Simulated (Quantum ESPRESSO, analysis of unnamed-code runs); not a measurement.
# Calculated records

## CaC2 (C2/m):N_C (0), modes by finite differences (Quantum ESPRESSO)

The cell holds 48 atoms: 16 Ca, 31 C and 1 N. Cell: a = 12.176 Å, b = 9.384 Å, c = 12.176 Å, α = 99.2°, β = 143.9°, γ = 95.2°. It derives from CaC2. Nearest the centre at fractional (0.470, 0.745, 0.275): N44 at 0.05 Å, C38 at 1.21 Å, Ca4 at 2.49 Å, Ca2 at 2.69 Å, Ca6 at 2.70 Å, Ca16 at 2.93 Å, Ca12 at 2.94 Å, C35 at 3.30 Å.

- method: Quantum ESPRESSO plane-wave DFT, PBEsol, GBRV 1.5 PBEsol potentials; relaxation of all atoms of a defect supercell at fixed charge in a uniform background (and 2 further levels or steps)
- program: Quantum ESPRESSO 7.5 and analysis of the unnamed code runs 0.2.0
- settings of one run: cutoff 612.256 eV, 153 bands, valence N: 5.0, Ca: 10.0, C: 4.0 e, potential kinds N: us, Ca: us, C: us
- cost: 19 runs, 33 min in all on 4 MPI ranks of Arm Neoverse V2, shared host (the runs of this entry)
- notes: Limits: harmonic modes at zero temperature, one cell at the zone centre, and PBEsol’s own bond lengths, which move frequencies by a few per cent; hydrogen in a bridge or a short hydrogen bond is strongly anharmonic, and modes on the outer displaced atoms depend on the cut.
- atoms displaced: 3
- highest modes: 1820, 290, 269, 261 cm⁻¹
- highest mode lies on: C38, share 0.54

The highest mode lies at 1820 cm⁻¹, with a share of 0.54 on C38. In the relaxed cell the nearest neighbours of C38 are N44 at 1.21 Å, Ca14 at 2.56 Å and Ca16 at 2.74 Å.

[Hosts, paths, dates, database ids (printed as entryN), source tags and the programs' standing remarks are cut or masked in the printed files.]
